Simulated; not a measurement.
# BAs (F-43m): zone-centre modes under pressure, part 2 of 3

Wanted: Grüneisen parameters and pressure coefficients of the modes of BAs (F-43m).

DFT PBE, scalar-relativistic, plane waves, PAW; PAW set soft_1.

So far. Step 3 (Tight relaxation): The forces vanish by symmetry and the pressure is 0.000 GPa, within the tolerances set. The cell now holds 13.90 Å³/atom.

## Step 4: Zone-centre response at rest

The modes at rest are the reference of the series, and the response to a field gives the dielectric tensor and the Born charges.

input.yaml reads:

```yaml
crystal:
  lattice:
    - [0.0, 2.4046640114, 2.4046640114]
    - [2.4046640114, 0.0, 2.4046640114]
    - [2.4046640114, 2.4046640114, 0.0]
  atoms:
    - { symbol: B, position: [0.0, 0.0, 0.0] }
    - { symbol: As, position: [0.75, 0.75, 0.75] }
kpoints:
  mp_grid: { grid: [12, 12, 12] }
hamiltonian:
  xc: pbe
  pseudopotentials: { kind: paw, paw: { folder: soft_1 } }
scf:
  occupations: { method: fixed }
output:
  eigenvalues: true
phonons:
  method: dfpt
  dielectric: true
  rigid_motions: translations
  raman: true
```

The run is started by

```
> dft run input.yaml --threads 4 --pin off --max-ram 10240MiB --backend cpu --events-out ev --progress --plain --runs-dir out
```

Numbers of over 12 decimals in the logs are rounded to 6 here.

The log of the run:

```text
[...]
Crystal: 2 atoms, lattice volume = 27.810 Å³
Basis set: ecut = 420 eV, 537 PW (Γ), exchange–correlation on 48×48×48 points (8 copies of the dense FFT grid, shifted against one another)
Bands: 13, of which v1, the nominal top of the filled ones, is band 9 counted from 1 (8 counted from 0)
Symmetry: 24 space group operations
k-points: 280 of 1728 (irreducible under 4 space group operations, time reversal used)
[...]
SCF iter   1: F=—  HF=-5012.713307 eV  |F-HF|=—  |Δ(HF+E_count)|=         —  Δρ=7.54e-2  dr2=2.06e0  ethr=3.10e-3  ⟨swp⟩=4.4  Hψ=18509  notcnv=0  defer=303
[...]
SCF iter   9: F=-5012.111814 eV  HF=-5012.111814 eV  |F-HF|=0.00e0  |Δ(HF+E_count)|=  4.18e-11  Δρ=5.31e-8  dr2=6.77e-13  ethr=1.00e-12  ⟨swp⟩=6.0  Hψ=15300  notcnv=0
SCF 1 converged in 9 iterations: F = -5012.111814 eV  dr2 = 6.77e-13
[...]
NSCF: frozen V_eff on 1 k-points
DFPT response loops at Γ: preconditioner auto → none (the input reference at scf.mixing.eps_inf says where Resta's filter doesn't serve); β = 0.50; Broyden in place of MSR1
── the response to a field inside a basis, on 12×12×12 k-points: an SCF that follows is theirs, and a resumed run solves both again ──
Bands: 10, of which v1, the nominal top of the filled ones, is band 9 counted from 1 (8 counted from 0)
k-points: 182
[...]
Eigensolver: Dense (182 Hₖ)
SCF iter   1: F=—  HF=-5012.111064 eV  |F-HF|=—  |Δ(HF+E_count)|=         —  Δρ=1.15e-4  dr2=9.16e-7  ethr=1.00e-1
[...]
SCF iter   5: F=-5012.111066 eV  HF=-5012.111066 eV  |F-HF|=1.55e-11  |Δ(HF+E_count)|=  8.09e-11  Δρ=5.12e-7  dr2=3.74e-11  ethr=7.90e-12
SCF 1 converged in 5 iterations: F = -5012.111066 eV  dr2 = 3.74e-11
[...]
SCF converged after 9 iterations
Free energy (F): -5012.111814 eV
[...]
Internal energy: -5012.111814 eV  (E = F + TS)
E sigma→0 (E₀):  -5012.111814 eV
Fermi energy:    10.388452 eV
[...]
--- Band table (eV; the first three rows and the last of 280) ---
  k-point 0: bands = [... 5 lower, -4.8297, 10.3885, 10.3885, 10.3885, 13.6430, 13.6430, 13.6430, 14.8022]
  k-point 1: bands = [... 5 lower, -4.7178, 9.3576, 10.1752, 10.1752, 13.7547, 13.9245, 13.9245, 15.4693]
  k-point 2: bands = [... 5 lower, -4.3857, 7.4645, 9.7225, 9.7225, 13.5943, 14.5136, 14.5136, 16.8537]
  k-point 279: bands = [... 5 lower, -0.6068, 2.4289, 5.0302, 5.3202, 15.6488, 16.2166, 17.1596, 17.3075]
--- Phonons (Γ-DFPT): 2 representative perturbations + reference, on 280 of 1728 k-points (Σ response iterations 6) ---
  k mesh reduced under 4 symmetry operations, with k and −k counted as one. Each operation leaves every solved perturbation unchanged. A smaller set is not considered because the run solves the response to a homogeneous field
  ASR residual: 3.581e-5 → 0.000e0 eV/Å²; symmetrization residual: 4.791e-7 eV/Å²
  ASR residual per site (eV/Å²): 3.58e-5 7.76e-6
  Γ frequencies (cm⁻¹): 0.00 0.00 0.00 677.20 677.20 677.20
  ε∞ (high-frequency dielectric tensor):
        9.858606     0.000000    -0.000000
        0.000000     9.858606     0.000000
       -0.000000     0.000000     9.858606
  ε⁰ (static dielectric tensor: ions relaxed, cell fixed):
        9.938104     0.000000    -0.000000
        0.000000     9.938104     0.000000
       -0.000000     0.000000     9.938104
  ε⁰ − ε∞ (ionic part):
        0.079498    -0.000000     0.000000
       -0.000000     0.079498     0.000000
        0.000000     0.000000     0.079498
  softest optical mode at Γ: 677.20 cm⁻¹; the repairs (sum rule, projections) moved no ω² at Γ by more than (0.99 cm⁻¹)²
  Born effective charges Z* (e; rows j = field, columns β = displacement):
    site 0:
        -0.44119    0.00000   -0.00000
         0.00000   -0.44119   -0.00000
        -0.00000   -0.00000   -0.44119
    site 1:
         0.44119   -0.00000    0.00000
        -0.00000    0.44119    0.00000
         0.00000    0.00000    0.44119
  Z* charge neutrality: 1.022e-4 e pre-enforcement
  solved inside a basis spanned on kpoints, on 12×12×12 k-points transformed towards the longest dipole: ε∞ is read to err by 2.8e-2, Z* by 1.5e-2 e (field_mesh: kpoints solves on kpoints); Z* is corrected for what the basis lacks
  Raman tensors (in the event stream and the table raman_tensors.tsv): an entry may err by 8.4e-3 Å², one of the second-order susceptibility by 2.0e-2 pm/V (basis, points and sum rule); their sum over the sites missed zero by 1.546e-5 Å² ahead of its enforcement
  optical modes at Γ without the LO–TO term, one row a degenerate level:
      ω (cm⁻¹)  modes    IR ((D/Å)²/amu)  static Raman (Å⁴/amu)  depolarisation
        677.20      3             1.4261              1533.6141           0.750
  optical modes at Γ + LO–TO along q̂ = [1.0000, 0.0000, 0.0000]:
      ω (cm⁻¹)  modes    IR ((D/Å)²/amu)  static Raman (Å⁴/amu)  depolarisation
        677.20      2             0.9507              1022.4094           0.750
        679.93      1             0.4754               543.5251           0.750
  optical modes at Γ + LO–TO along q̂ = [0.0000, 1.0000, 0.0000]:
      ω (cm⁻¹)  modes    IR ((D/Å)²/amu)  static Raman (Å⁴/amu)  depolarisation
        677.20      2             0.9507              1022.4094           0.750
        679.93      1             0.4754               543.5251           0.750
  optical modes at Γ + LO–TO along q̂ = [0.0000, 0.0000, 1.0000]:
      ω (cm⁻¹)  modes    IR ((D/Å)²/amu)  static Raman (Å⁴/amu)  depolarisation
        677.20      2             0.9507              1022.4094           0.750
        679.93      1             0.4754               543.5251           0.750
```

Wall time 96 s (4 threads of Arm Neoverse V1, shared host); peak memory 1.1 GiB; 6.2 min of CPU time.

Numbers from this step:

```yaml
sum_rule_residual_before_enforcement: 3.58e-5 eV/Å²
miss_of_the_charge_sum_rule: 1.02e-4 e
estimated_error_of_the_dielectric_tensor: 0.02816
estimated_error_of_the_born_charges: 0.01544 e
point_group: -43m
highest_optical_mode_at_the_zone_centre_no_lo_to_term: 677.2 cm⁻¹
lowest_optical_zone_centre_mode: 677.2 cm⁻¹
mean_high_frequency_dielectric_constant: 9.859
largest_born_charge_third_of_the_trace: -0.4412 e
mean_static_dielectric_constant: 9.938
top_of_the_zone_centre_spectrum_with_the_field: 679.9 cm⁻¹
```

Without the LO-TO term. Patterns of degenerate modes are one choice out of their space. The modes at Γ (shares of kinetic energy by element, %):

| mode | frequency (cm⁻¹) | symmetry | B % | As % |
| --- | --- | --- | --- | --- |
| 1 | 0.0 | acoustic | 13 | 87 |
| 2 | 0.0 | acoustic | 13 | 87 |
| 3 | 0.0 | acoustic | 13 | 87 |
| 4 | 677.2 | T2 | 87 | 13 |
| 5 | 677.2 | T2 | 87 | 13 |
| 6 | 677.2 | T2 | 87 | 13 |

Displacements in mode 6 (677.2 cm⁻¹), the largest set to 1:
```
B1   0.00  1.00  0.00
As2  0.00 -0.14  0.00
```

Optical modes at the zone centre, without and with the macroscopic field of the longitudinal modes; each column is sorted by frequency, so a row need not hold one and the same mode. Modes with and without the field, by row:

| rank among optical modes | no field (cm⁻¹) | q along (1, 0, 0) (cm⁻¹) |
| --- | --- | --- |
| 1 | 677.2 | 677.2 |
| 2 | 677.2 | 677.2 |
| 3 | 677.2 | 679.9 |

Born charge (rows field, columns displacement) (e), principal values of the symmetric part by kind of site:

| atom | atoms with these values | low | middle | high | mean |
| --- | --- | --- | --- | --- | --- |
| B1 | 1 | -0.4412 | -0.4412 | -0.4412 | -0.4412 |
| As2 | 1 | 0.4412 | 0.4412 | 0.4412 | 0.4412 |

In full for B1:

```
-0.4412  0.0000  0.0000
 0.0000 -0.4412  0.0000
 0.0000  0.0000 -0.4412
```

High-frequency dielectric tensor:

```
9.86 0.00 0.00
0.00 9.86 0.00
0.00 0.00 9.86
```

Static dielectric tensor (ions relaxed, fixed cell):

```
9.94 0.00 0.00
0.00 9.94 0.00
0.00 0.00 9.94
```

Transverse modes. Lines of the infrared spectrum (strongest = 100):

| position (cm⁻¹) | label | relative intensity |
| --- | --- | --- |
| 677 | T2 | 100 |

Activity x (w_L - w)^4 (n + 1)/w, 532 nm, 300 K; modes without the macroscopic field alone. Raman lines, with heights relative to the strongest:

| position (cm⁻¹) | label | relative intensity |
| --- | --- | --- |
| 677 | T2 | 100 |

Before it was imposed, the acoustic sum rule was missed by 3.6e-5 eV/Å² and the charge sum rule by 1.0e-4 e. Small misses are needed for a sound result but don't prove that mesh and cutoff are converged. The lowest optical mode is real, 677 cm⁻¹.

## Step 5: Ground state of a member: 1.06 times the volume at rest

The cell is set to 1.06 times the volume at rest; symmetry leaves nothing else free, so this is a single point.

input.yaml, the sections that differ from step 4:

```yaml
crystal:
  lattice:
    - [0.0, 2.4518262596, 2.4518262596]
    - [2.4518262596, 0.0, 2.4518262596]
    - [2.4518262596, 2.4518262596, 0.0]
  atoms:
    - { symbol: B, position: [0.0, 0.0, 0.0] }
    - { symbol: As, position: [0.75, 0.75, 0.75] }
scf:
  occupations: { method: gaussian, width: 0.02 }
output:
  forces: true
  stress: true
  eigenvalues: true
# kpoints, hamiltonian: as in step 4
# phonons: removed
```

The log of the run:

```text
[...]
Crystal: 2 atoms, lattice volume = 29.478 Å³
Basis set: ecut = 420 eV, 561 PW (Γ), exchange–correlation on 48×48×48 points (8 copies of the dense FFT grid, shifted against one another)
Bands: 13, of which v1, the nominal top of the filled ones, is band 9 counted from 1 (8 counted from 0)
Symmetry: 24 space group operations
[...]
k-points: 72 of 1728 (time reversal used)
[...]
SCF iter   1: F=—  HF=-5012.580699 eV  |F-HF|=—  |Δ(HF+E_count)|=         —  Δρ=6.81e-2  dr2=1.81e0  ethr=3.10e-3  ⟨swp⟩=5.7  Hψ=5281  notcnv=0
[...]
SCF iter   7: F=-5012.074700 eV  HF=-5012.074700 eV  |F-HF|=1.66e-8  |Δ(HF+E_count)|=   1.83e-6  Δρ=7.95e-6  dr2=1.12e-8  ethr=5.56e-10  ⟨swp⟩=6.0  Hψ=4458  notcnv=0
SCF 1 converged in 7 iterations: F = -5012.074700 eV  dr2 = 1.12e-8
[...]
SCF converged after 7 iterations
Free energy (F): -5012.074700 eV
[...]
Internal energy: -5012.074700 eV  (E = F + TS)
E sigma→0 (E₀):  -5012.074700 eV
Fermi energy:    10.156375 eV
[...]
--- Stress (GPa, compression-positive) ---
       -6.777088      -0.000000      -0.000000
       -0.000000      -6.777088       0.000000
       -0.000000       0.000000      -6.777088
  P = ⅓ Tr σ = -6.7771 GPa (-67.771 kbar)
--- Band table (eV; the first three rows and the last of 72) ---
  k-point 0: bands = [... 5 lower, -5.1887, 9.5215, 9.5215, 9.5215, 12.7069, 12.7069, 12.7069, 13.2202]
  k-point 1: bands = [... 5 lower, -5.0828, 8.5068, 9.3229, 9.3229, 12.6866, 12.9703, 12.9703, 14.0282]
  k-point 2: bands = [... 5 lower, -4.7691, 6.6817, 8.8972, 8.8972, 12.4491, 13.5288, 13.5288, 15.5002]
  k-point 71: bands = [... 5 lower, -1.2853, 1.8195, 4.5037, 4.7804, 14.7635, 15.0391, 16.0786, 16.1642]
```

It took 0.88 s on 4 threads; peak memory 0.31 GiB; 3 s of CPU time.

This step gave:

```
pressure          : -6.777 GPa
gap on the k-mesh : 1.270 eV
volume per atom   : 14.74 Å³
```

The forces vanish by symmetry, at a pressure of -6.78 GPa.

## Step 6: Modes of this member: 1.06 times the volume at rest

The zone-centre modes follow for 1.06 times the volume at rest, with the response to a field.

input.yaml, as its differences from that of step 5:

```diff
@@ -14,6 +14,8 @@
 scf:
-  occupations: { method: gaussian, width: 0.02 }
+  occupations: { method: fixed }
 output:
-  forces: true
-  stress: true
   eigenvalues: true
+phonons:
+  method: dfpt
+  dielectric: true
+  rigid_motions: translations
```

The log of the run:

```text
[...]
Crystal: 2 atoms, lattice volume = 29.478 Å³
Basis set: ecut = 420 eV, 561 PW (Γ), exchange–correlation on 48×48×48 points (8 copies of the dense FFT grid, shifted against one another)
Bands: 13, of which v1, the nominal top of the filled ones, is band 9 counted from 1 (8 counted from 0)
Symmetry: 24 space group operations
k-points: 280 of 1728 (irreducible under 4 space group operations, time reversal used)
[...]
SCF iter   1: F=—  HF=-5012.580904 eV  |F-HF|=—  |Δ(HF+E_count)|=         —  Δρ=6.82e-2  dr2=1.81e0  ethr=3.10e-3  ⟨swp⟩=4.5  Hψ=18487  notcnv=0  defer=297
[...]
SCF iter   9: F=-5012.074700 eV  HF=-5012.074700 eV  |F-HF|=9.09e-13  |Δ(HF+E_count)|=  5.37e-11  Δρ=3.49e-8  dr2=3.37e-13  ethr=1.00e-12  ⟨swp⟩=5.9  Hψ=15181  notcnv=0
SCF 1 converged in 9 iterations: F = -5012.074700 eV  dr2 = 3.37e-13
[...]
Bands: 10, of which v1, the nominal top of the filled ones, is band 9 counted from 1 (8 counted from 0)
k-points: 182 of 1728 (irreducible under 6 space group operations, time reversal used)
[...]
Eigensolver: Dense (182 Hₖ)
SCF iter   1: F=—  HF=-5012.073847 eV  |F-HF|=—  |Δ(HF+E_count)|=         —  Δρ=1.07e-4  dr2=8.76e-7  ethr=1.00e-1
[...]
SCF iter   3: F=-5012.073849 eV  HF=-5012.073849 eV  |F-HF|=1.76e-8  |Δ(HF+E_count)|=   4.58e-7  Δρ=1.13e-5  dr2=2.37e-8  ethr=1.62e-9
SCF 1 converged in 3 iterations: F = -5012.073849 eV  dr2 = 2.37e-8
[...]
SCF converged after 9 iterations
Free energy (F): -5012.074700 eV
[...]
Internal energy: -5012.074700 eV  (E = F + TS)
E sigma→0 (E₀):  -5012.074700 eV
Fermi energy:    9.521586 eV
[...]
--- Band table (eV; the first three rows and the last of 280) ---
  k-point 0: bands = [... 5 lower, -5.1887, 9.5216, 9.5216, 9.5216, 12.7069, 12.7069, 12.7069, 13.2203]
  k-point 1: bands = [... 5 lower, -5.0827, 8.5068, 9.3229, 9.3229, 12.6867, 12.9703, 12.9703, 14.0282]
  k-point 2: bands = [... 5 lower, -4.7690, 6.6817, 8.8973, 8.8973, 12.4492, 13.5288, 13.5288, 15.5003]
  k-point 279: bands = [... 5 lower, -1.2853, 1.8195, 4.5038, 4.7805, 14.7636, 15.0392, 16.0786, 16.1643]
[...]
ASR residual: 2.329e-5 → 0.000e0 eV/Å²; symmetrization residual: 6.868e-7 eV/Å²
  ASR residual per site (eV/Å²): 2.33e-5 1.70e-5
  Γ frequencies (cm⁻¹): 0.00 0.00 0.00 638.57 638.57 638.57
  ε∞ (high-frequency dielectric tensor):
       10.158404     0.000000     0.000000
        0.000000    10.158404     0.000000
        0.000000     0.000000    10.158404
  ε⁰ (static dielectric tensor: ions relaxed, cell fixed):
       10.190015     0.000000     0.000000
        0.000000    10.190015     0.000000
        0.000000     0.000000    10.190015
  ε⁰ − ε∞ (ionic part):
        0.031611     0.000000     0.000000
        0.000000     0.031611     0.000000
        0.000000     0.000000     0.031611
[...]
Born effective charges Z* (e; rows j = field, columns β = displacement):
    site 0:
        -0.27009   -0.00000   -0.00000
         0.00000   -0.27009   -0.00000
         0.00000   -0.00000   -0.27009
    site 1:
         0.27009    0.00000    0.00000
        -0.00000    0.27009    0.00000
        -0.00000    0.00000    0.27009
  Z* charge neutrality: 2.990e-5 e pre-enforcement
  solved inside a basis spanned on kpoints, on 12×12×12 k-points, its susceptibility summed on 16×16×16: ε∞ is read to err by 2.9e-2, Z* by 1.5e-2 e (field_mesh: kpoints solves on kpoints); Z* is corrected for what the basis lacks
  optical modes at Γ without the LO–TO term, one row a degenerate level:
      ω (cm⁻¹)  modes    IR ((D/Å)²/amu)
        638.57      3             0.5345
  optical modes at Γ + LO–TO along q̂ = [1.0000, 0.0000, 0.0000]:
      ω (cm⁻¹)  modes    IR ((D/Å)²/amu)
        638.57      2             0.3563
        639.56      1             0.1782
  optical modes at Γ + LO–TO along q̂ = [0.0000, 1.0000, 0.0000]:
      ω (cm⁻¹)  modes    IR ((D/Å)²/amu)
        638.57      2             0.3563
        639.56      1             0.1782
  optical modes at Γ + LO–TO along q̂ = [0.0000, 0.0000, 1.0000]:
      ω (cm⁻¹)  modes    IR ((D/Å)²/amu)
        638.57      2             0.3563
        639.56      1             0.1782
```

Run time: 26 s. Hardware: 4 threads; peak memory 0.7 GiB.

This step gave:

| Property | Result |
| --- | --- |
| sum-rule residual before enforcement | 2.33e-5 eV/Å² |
| miss of the charge sum rule | 2.99e-5 e |
| estimated error of the dielectric tensor | 0.02900 |
| estimated error of the Born charges | 0.01535 e |
| highest optical mode at the zone centre (no LO-TO term) | 638.6 cm⁻¹ |
| lowest optical zone-centre mode | 638.6 cm⁻¹ |
| mean high-frequency dielectric constant | 10.16 |
| largest Born charge (third of the trace) | -0.2701 e |
| mean static dielectric constant | 10.19 |
| top of the zone-centre spectrum with the field | 639.6 cm⁻¹ |

Without the LO-TO term. Patterns of degenerate modes are one choice out of their space. The modes at Γ (shares of kinetic energy by element, %):

| mode | frequency (cm⁻¹) | symmetry | B % | As % |
| --- | --- | --- | --- | --- |
| 1 | 0.0 | acoustic | 13 | 87 |
| 2 | 0.0 | acoustic | 13 | 87 |
| 3 | 0.0 | acoustic | 13 | 87 |
| 4 | 638.6 | T2 | 87 | 13 |
| 5 | 638.6 | T2 | 87 | 13 |
| 6 | 638.6 | T2 | 87 | 13 |

Transverse modes. Lines of the infrared spectrum (strongest = 100):

| position (cm⁻¹) | label | relative intensity |
| --- | --- | --- |
| 639 | T2 | 100 |

The optical mode without the LO-TO term lies at 638.6 cm⁻¹.

For the mean static dielectric tensor (ions relaxed, fixed cell), step 4 gave 9.94; this run, with volume ratio 1.06, gives 10.2 (+3 %).

(Continued in part 3 of 3.)

[Logs are printed without paths, hosts, clocks, repeated set-up lines and the standing remarks that a program may print on its own settings, such as how far it seeks lower states.]

[Hosts, paths, dates, database ids (printed as entryN), source tags and the programs' standing remarks are cut or masked in the printed files.]
